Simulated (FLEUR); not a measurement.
## E(M) of NbRu

How stiff is the moment of NbRu, and are there other minima?

Calculated with FLEUR MaX-R8.1; PBE; all-electron FLAPW, Dirac cores, scalar-relativistic bands.

## 1. Starting point

It takes space group Pm-3m (No. 221, cubic). Conventional cell: a = 3.184 Å, b = 3.184 Å, c = 3.184 Å, α = 90.00°, β = 90.00°, γ = 90.00°. Nearest to Nb lie 8 Ru at 2.76 Å. Nearest to Ru lie 8 Nb at 2.76 Å. Farther neighbours are not listed.

Coordinates:

```cif
data_structure
_symmetry_space_group_name_H-M 'P 1'
_symmetry_Int_Tables_number 1
_cell_length_a 3.1840
_cell_length_b 3.1840
_cell_length_c 3.1840
_cell_angle_alpha 90.000
_cell_angle_beta 90.000
_cell_angle_gamma 90.000
_cell_volume 32.28
loop_
_atom_site_label
_atom_site_type_symbol
_atom_site_fract_x
_atom_site_fract_y
_atom_site_fract_z
_atom_site_occupancy
Nb1 Nb 0.00000 0.00000 0.00000 1
Ru2 Ru 0.50000 0.50000 0.50000 1
```

## 2. The free run

The free run tells which range of moments is worth scanning.

inpgen writes inp.xml from crystal.txt; cutoffs, mixing, functional, smearing and local orbitals are then set in the file. The k list default-1 (kpts.xml, not shown) is a Γ-centred 8×8×8 mesh; where the ranks do not divide the number of points, some are split in two of half the weight.

File inp.xml:

```
<?xml version="1.0" encoding="UTF-8" standalone="no"?>
<fleurInput fleurInputVersion="0.39">
   <comment>
      NbRu
   </comment>
   <calculationSetup>
      <cutoffs Kmax="3.6" Gmax="10.8" GmaxXC="10.8" numbands="0"/>
      <scfLoop itmax="90" minDistance="0.00002" maxIterBroyd="15" imix="Anderson" alpha="0.05" precondParam="0.0" spinf="2.0" sdNocoIR="T"/>
      <coreElectrons ctail="T" frcor="F" kcrel="0" coretail_lmax="0"/>
      <xcFunctional name="pbe" relativisticCorrections="F"/>
      <magnetism jspins="2"/>
      <soc l_soc="F" theta="0.0" phi="0.0" spav="F"/>
      <expertModes spex="0" secvar="F"/>
      <geometryOptimization l_f="F" forcealpha="1.0" forcemix="BFGS" epsdisp="0.00001" epsforce="0.00001"/>
      <ldaU l_linMix="F" mixParam="0.05" spinf="1.0"/>
   </calculationSetup>
   <cell>
      <bzIntegration valenceElectrons="27.0" mode="hist" fermiSmearingEnergy="0.00293995">
         <kPointListSelection listName="default-1"/>
         <xi:include xmlns:xi="http://www.w3.org/2001/XInclude" href="kpts.xml"> </xi:include>
      </bzIntegration>
      <xi:include xmlns:xi="http://www.w3.org/2001/XInclude" href="sym.xml"> </xi:include>
      <bulkLattice scale="1.0">
         <bravaisMatrix>
            <row-1>    6.0168879807264002     0.0000000000000000     0.0000000000000000</row-1>
            <row-2>    0.0000000000000000     6.0168879807264002     0.0000000000000000</row-2>
            <row-3>    0.0000000000000000     0.0000000000000000     6.0168879807264002</row-3>
         </bravaisMatrix>
      </bulkLattice>
   </cell>
   <atomSpecies>
      <species name="Niobium (N1.000" element="Nb" atomicNumber="41">
         <mtSphere radius="2.54" gridPoints="839" logIncrement="0.015"/>
         <atomicCutoffs lmax="10" lnonsphr="8"/>
         <electronConfig flipSpins="F">
            <coreConfig>(1s1/2) (2s1/2) (2p1/2) (2p3/2) (3s1/2) (3p1/2) (3p3/2) (3d3/2) (3d5/2)</coreConfig>
            <valenceConfig>(4s1/2) (4p1/2) (4p3/2) (5s1/2) (4d3/2) (4d5/2)</valenceConfig>
            <stateOccupation state="(5s1/2)" spinUp="0.5" spinDown="0.5"/>
            <stateOccupation state="(4d3/2)" spinUp="0.8" spinDown="0.8"/>
            <stateOccupation state="(4d5/2)" spinUp="1.7" spinDown="0.7"/>
         </electronConfig>
         <energyParameters s="5" p="5" d="4" f="4"/>
         <lo type="SCLO" l="0" n="4" eDeriv="0"/>
         <lo type="SCLO" l="1" n="4" eDeriv="0"/>
      </species>
      <species name="Ruthenium 1.501" element="Ru" atomicNumber="44">
         <mtSphere radius="2.54" gridPoints="839" logIncrement="0.015"/>
         <atomicCutoffs lmax="10" lnonsphr="8"/>
         <electronConfig flipSpins="F">
            <coreConfig>(1s1/2) (2s1/2) (2p1/2) (2p3/2) (3s1/2) (3p1/2) (3p3/2) (4s1/2) (3d3/2) (3d5/2)</coreConfig>
            <valenceConfig>(4p1/2) (4p3/2) (5s1/2) (4d3/2) (4d5/2)</valenceConfig>
            <stateOccupation state="(5s1/2)" spinUp="0.5" spinDown="0.5"/>
            <stateOccupation state="(4d3/2)" spinUp="1.4" spinDown="1.4"/>
            <stateOccupation state="(4d5/2)" spinUp="2.8505" spinDown="1.3495"/>
         </electronConfig>
         <energyParameters s="5" p="5" d="4" f="4"/>
         <lo type="SCLO" l="1" n="4" eDeriv="0"/>
      </species>
   </atomSpecies>
   <atomGroups>
      <atomGroup species="Niobium (N1.000">
         <relPos label="                   1">.0000000000 .0000000000 .0000000000</relPos>
         <force calculate="T" relaxXYZ="TTT"/>
      </atomGroup>
      <atomGroup species="Ruthenium 1.501">
         <relPos label="                   2">1.000/2.000 1.000/2.000 1.000/2.000</relPos>
         <force calculate="T" relaxXYZ="TTT"/>
      </atomGroup>
   </atomGroups>
   <output dos="F" band="F" slice="F">
      <bandDOS minEnergy="-.5*Htr" maxEnergy="0.5*Htr" sigma="0.015" storeEVData="T"/>
      <plotting iplot="0" polar="F">
         <plot TwoD="T" vec1="  1.0  0.0  0.0" vec2="  0.0  1.0  0.0" vec3="  0.0  0.0  1.0" zero="  0.0  0.0  0.0" file="plot"/>
      </plotting>
      <moessbauerParams electricFieldGradient="F" isomerShift="F" coreHyperfine="F" valenceHyperfine="F"/>
   </output>
</fleurInput>
```

File crystal.txt:

```
NbRu
&input film=F cartesian=F /
3.18400000000  0.00000000000  0.00000000000
0.00000000000  3.18400000000  0.00000000000
0.00000000000  0.00000000000  3.18400000000
1.8897261246
1.0 1.0 1.0

2
41 0.00000000000  0.00000000000  0.00000000000 : 1.000
44 0.50000000000  0.50000000000  0.50000000000 : 1.501

&kpt div1=8 div2=8 div3=8 gamma=T /
```

Launch:

```console
OMP_NUM_THREADS=1 inpgen -f crystal.txt > inpgen.log  # inp.xml is then edited as shown
OMP_NUM_THREADS=1 mpirun -n 4 fleur_MPI > fleur.log
```

Output:

```text
Welcome to FLEUR        (www.flapw.de)
      MaX-Release 8.1          (www.max-centre.eu)

 ========== k-point set info ==========
 Selected k-point list: default-1
 k-point list type: mesh
 0 x 0 x 0
 Number of k points: 36

 ------------Calculation Setup---------------------------
 Number of MPI-tasks      :            4
 Number of PE/node        :            4
 Number of OMP-threads    :            1
 k-points in parallel     :            4
 pe's per k-point         :            1
 No of k-point loops      :            9
 Eigenvalue solver        :       lapack
 Number of basis functions:          192
 Approximate size of matrices (H+S) per k-point:         0.001 GB
 --------------------------------------------------------
 Iteration:     1   Distance:      15.20888236 me/bohr^3
 Iteration:     2   Distance:      13.99972927 me/bohr^3
 Iteration:     3   Distance:       7.95874651 me/bohr^3
 Iteration:     4   Distance:       7.15143134 me/bohr^3
 Iteration:     5   Distance:      10.13588607 me/bohr^3
 Iteration:     6   Distance:       8.14726761 me/bohr^3
 Iteration:     7   Distance:       3.07680578 me/bohr^3
 Iteration:     8   Distance:       1.29209015 me/bohr^3
 Iteration:     9   Distance:       0.92613703 me/bohr^3
 Iteration:    10   Distance:       0.96455027 me/bohr^3
[... 17 iterations left out ...]
 Iteration:    28   Distance:       0.00151927 me/bohr^3
 Iteration:    29   Distance:       0.00030437 me/bohr^3
 Iteration:    30   Distance:       0.00030170 me/bohr^3
 Iteration:    31   Distance:       0.00029608 me/bohr^3
 Iteration:    32   Distance:       0.00024493 me/bohr^3
 Iteration:    33   Distance:       0.00015179 me/bohr^3
 Iteration:    34   Distance:       0.00010037 me/bohr^3
 Iteration:    35   Distance:       0.00009164 me/bohr^3
 Iteration:    36   Distance:       0.00003138 me/bohr^3
 Iteration:    37   Distance:       0.00001341 me/bohr^3

 ********************************************************************
 Run finished successfully
 Stop message:
   all done
 ********************************************************************

--- out.xml (last complete iteration) ---
<iteration numberForCurrentRun="   37" overallNumber="   37">
         [... left out ...]
         <bandgap value="0.0093634543" units="eV"/>
         <sumValenceSingleParticleEnergies value="-8.5633857577" units="Htr"/>
         <FermiEnergy value="0.5011571688" units="Htr"/>
         <valenceDensity>
            <mtCharges spin="1">
               <mtCharge atomType="1" total="5.5396685" s="1.1456473" p="3.0964846" d="1.2607748" f="0.0298008"/>
               <mtCharge atomType="2" total="6.4567258" s="0.2156879" p="3.1731051" d="3.0413543" f="0.0215308"/>
            </mtCharges>
            <mtCharges spin="2">
               <mtCharge atomType="1" total="5.5396699" s="1.1456474" p="3.0964847" d="1.2607761" f="0.0298008"/>
               <mtCharge atomType="2" total="6.4567263" s="0.2156880" p="3.1731052" d="3.0413547" f="0.0215308"/>
            </mtCharges>
            <spinDependentCharge spin="1" total="13.4999989" interstitial="1.5036046" mtSpheres="11.9963943"/>
            <spinDependentCharge spin="2" total="13.5000011" interstitial="1.5036050" mtSpheres="11.9963961"/>
            <totalCharge value="27.0000000000"/>
         </valenceDensity>
         [... left out ...]
         <allElectronCharges>
            <spinDependentCharge spin="1" total="42.4999988" interstitial="1.5047385" mtSpheres="40.9952604"/>
            <spinDependentCharge spin="2" total="42.5000011" interstitial="1.5047389" mtSpheres="40.9952622"/>
            <totalCharge value="84.9999999734"/>
         </allElectronCharges>
         <magneticMomentsInMTSpheres units="muBohr">
            <globalMagMoment atomType="1" vec="0.00000   0.00000   0.00000"/>
            <localMagMoment atomType="1" vec="0.00000   0.00000   0.00000"/>
            <globalMagMoment atomType="2" vec="0.00000   0.00000   0.00000"/>
            <localMagMoment atomType="2" vec="0.00000   0.00000   0.00000"/>
         </magneticMomentsInMTSpheres>
         <moessbauerParams unitsHFF="kG" unitsIS="e/bohr^3" unitsEFG="Htr/bohr^2">
         </moessbauerParams>
         <totalEnergy value="    -8352.3426770244" units="Htr">
            <sumOfEigenvalues value="    -4958.6970464402">
               <coreElectrons value="-4950.1336606825"/>
               <valenceElectrons value="-8.5633857577"/>
            </sumOfEigenvalues>
            <densityCoulombPotentialIntegral value="-13298.9173556870"/>
            <densityEffectivePotentialIntegral value="-13628.6510188171"/>
            <chargeDenXCDenIntegral value="-252.9310368359"/>
            <FockExchangeEnergyValence value="0.0000000000"/>
            <FockExchangeEnergyCore value="0.0000000000"/>
            <atomTypeDependentContributions atomType="1">
               <electronNucleiInteractionDifferentMTs value="4601.3971999184"/>
               <MadelungTerm value="-23.8056624716"/>
            </atomTypeDependentContributions>
            <atomTypeDependentContributions atomType="2">
               <electronNucleiInteractionDifferentMTs value="5475.2479497719"/>
               <MadelungTerm value="-19.4561225599"/>
            </atomTypeDependentContributions>
            <tkbTimesEntropy value="0.0026774227"/>
            <freeEnergy value="-8352.3453544471"/>
            <extrapolationTo0K value="-8352.3440157357"/>
         </totalEnergy>
         <densityConvergence units="me/bohr^3">
            <chargeDensity spin="1" distance="0.0000068482"/>
            <chargeDensity spin="2" distance="0.0000077108"/>
            <overallChargeDensity distance="0.0000057277"/>
            <spinDensity distance="0.0000134128"/>
         </densityConvergence>
      </iteration>
```

Wall time 17 s (4 MPI ranks of Intel Xeon 6975P-C (Granite Rapids), shared host); peak memory 0.26 GiB.

Numbers from this step:

* free energy: -227278.8955 eV
* program's band gap on this mesh (in a metal only a level spacing): 0.009363 eV
* final state: non-magnetic

After 37 cycles the seed has died away: no moment is left.

## 3. No spin polarisation

inp.xml: that of step 2 with these lines changed.

```diff
@@ -10,3 +10,3 @@
       <xcFunctional name="pbe" relativisticCorrections="F"/>
-      <magnetism jspins="2"/>
+      <magnetism jspins="1"/>
       <soc l_soc="F" theta="0.0" phi="0.0" spav="F"/>
@@ -31,3 +31,3 @@
    <atomSpecies>
-      <species name="Niobium (N1.000" element="Nb" atomicNumber="41">
+      <species name="Niobium (Nb)" element="Nb" atomicNumber="41">
          <mtSphere radius="2.54" gridPoints="839" logIncrement="0.015"/>
@@ -37,5 +37,5 @@
             <valenceConfig>(4s1/2) (4p1/2) (4p3/2) (5s1/2) (4d3/2) (4d5/2)</valenceConfig>
-            <stateOccupation state="(5s1/2)" spinUp="0.5" spinDown="0.5"/>
-            <stateOccupation state="(4d3/2)" spinUp="0.8" spinDown="0.8"/>
-            <stateOccupation state="(4d5/2)" spinUp="1.7" spinDown="0.7"/>
+            <stateOccupation state="(5s1/2)" spinUp="0.500000" spinDown="0.500000"/>
+            <stateOccupation state="(4d3/2)" spinUp="0.800000" spinDown="0.800000"/>
+            <stateOccupation state="(4d5/2)" spinUp="1.200000" spinDown="1.200000"/>
          </electronConfig>
@@ -45,3 +45,3 @@
       </species>
-      <species name="Ruthenium 1.501" element="Ru" atomicNumber="44">
+      <species name="Ruthenium (Ru)" element="Ru" atomicNumber="44">
          <mtSphere radius="2.54" gridPoints="839" logIncrement="0.015"/>
@@ -51,5 +51,5 @@
             <valenceConfig>(4p1/2) (4p3/2) (5s1/2) (4d3/2) (4d5/2)</valenceConfig>
-            <stateOccupation state="(5s1/2)" spinUp="0.5" spinDown="0.5"/>
-            <stateOccupation state="(4d3/2)" spinUp="1.4" spinDown="1.4"/>
-            <stateOccupation state="(4d5/2)" spinUp="2.8505" spinDown="1.3495"/>
+            <stateOccupation state="(5s1/2)" spinUp="0.500000" spinDown="0.500000"/>
+            <stateOccupation state="(4d3/2)" spinUp="1.400000" spinDown="1.400000"/>
+            <stateOccupation state="(4d5/2)" spinUp="2.100000" spinDown="2.100000"/>
          </electronConfig>
@@ -60,3 +60,3 @@
    <atomGroups>
-      <atomGroup species="Niobium (N1.000">
+      <atomGroup species="Niobium (Nb)">
          <relPos label="                   1">.0000000000 .0000000000 .0000000000</relPos>
@@ -64,3 +64,3 @@
       </atomGroup>
-      <atomGroup species="Ruthenium 1.501">
+      <atomGroup species="Ruthenium (Ru)">
          <relPos label="                   2">1.000/2.000 1.000/2.000 1.000/2.000</relPos>
```

crystal.txt: that of step 2 with these lines changed.

```diff
@@ -9,4 +9,4 @@
 2
-41 0.00000000000  0.00000000000  0.00000000000 : 1.000
-44 0.50000000000  0.50000000000  0.50000000000 : 1.501
+41 0.00000000000  0.00000000000  0.00000000000
+44 0.50000000000  0.50000000000  0.50000000000
```

Output:

```text
[banner, memory and clock lines left out]
Welcome to FLEUR        (www.flapw.de)
      MaX-Release 8.1          (www.max-centre.eu)

 ========== k-point set info ==========
 Selected k-point list: default-1
 k-point list type: mesh
 0 x 0 x 0
 Number of k points: 36

 [... set-up left out ...]
 Iteration:     1   Distance:      15.29014539 me/bohr^3
 Iteration:     2   Distance:      14.14458126 me/bohr^3
 Iteration:     3   Distance:       8.80156032 me/bohr^3
 Iteration:     4   Distance:       5.22214307 me/bohr^3
 Iteration:     5   Distance:       5.26018875 me/bohr^3
 Iteration:     6   Distance:       1.70344092 me/bohr^3
 Iteration:     7   Distance:       1.45728567 me/bohr^3
 Iteration:     8   Distance:       0.24363437 me/bohr^3
[... lines left out ...]
 Iteration:    13   Distance:       0.00440070 me/bohr^3
 Iteration:    14   Distance:       0.00031360 me/bohr^3
 Iteration:    15   Distance:       0.00009868 me/bohr^3
 Iteration:    16   Distance:       0.00005229 me/bohr^3
 Iteration:    17   Distance:       0.00002120 me/bohr^3
 Iteration:    18   Distance:       0.00000899 me/bohr^3

 ********************************************************************
 Run finished successfully
 Stop message:
   all done
 ********************************************************************

--- out.xml (last complete iteration) ---
<iteration numberForCurrentRun="   18" overallNumber="   18">
         [... left out ...]
         <bandgap value="0.0093648281" units="eV"/>
         <sumValenceSingleParticleEnergies value="-8.5633858466" units="Htr"/>
         <FermiEnergy value="0.5011571669" units="Htr"/>
         [... left out ...]
         <totalEnergy value="    -8352.3426770270" units="Htr">
            <sumOfEigenvalues value="    -4958.6970452979">
               <coreElectrons value="-4950.1336594513"/>
               <valenceElectrons value="-8.5633858466"/>
            </sumOfEigenvalues>
         [... left out ...]
            <freeEnergy value="-8352.3453544498"/>
            <extrapolationTo0K value="-8352.3440157384"/>
         </totalEnergy>
         <densityConvergence units="me/bohr^3">
            <chargeDensity spin="1" distance="0.0000089898"/>
         </densityConvergence>
      </iteration>
```

It took 6.3 s on 4 MPI ranks; peak memory 0.2 GiB; 25 s of CPU time.

This step gave:

```
free energy                                                       : -227278.8955 eV
program's band gap on this mesh (in a metal only a level spacing) : 0.009365 eV
final state                                                       : non-magnetic (no spin polarisation)
```

Its energy lies -0.0 meV a cell from the free run's.

[end of part 1 of 2]

[Logs and program files are shortened in this print: banners, set-up blocks, solver, clock and traceback lines can be left out without a mark of their own.]

[Logs are printed without paths, hosts, clocks, repeated set-up lines and the standing remarks that a program may print on its own settings, such as how far it seeks lower states.]

[Hosts, paths, dates, database ids (printed as entryN), source tags and the programs' standing remarks are cut or masked in the printed files.]

[Where a cell is said to come from a database of computed structures, the database is the Materials Project.]
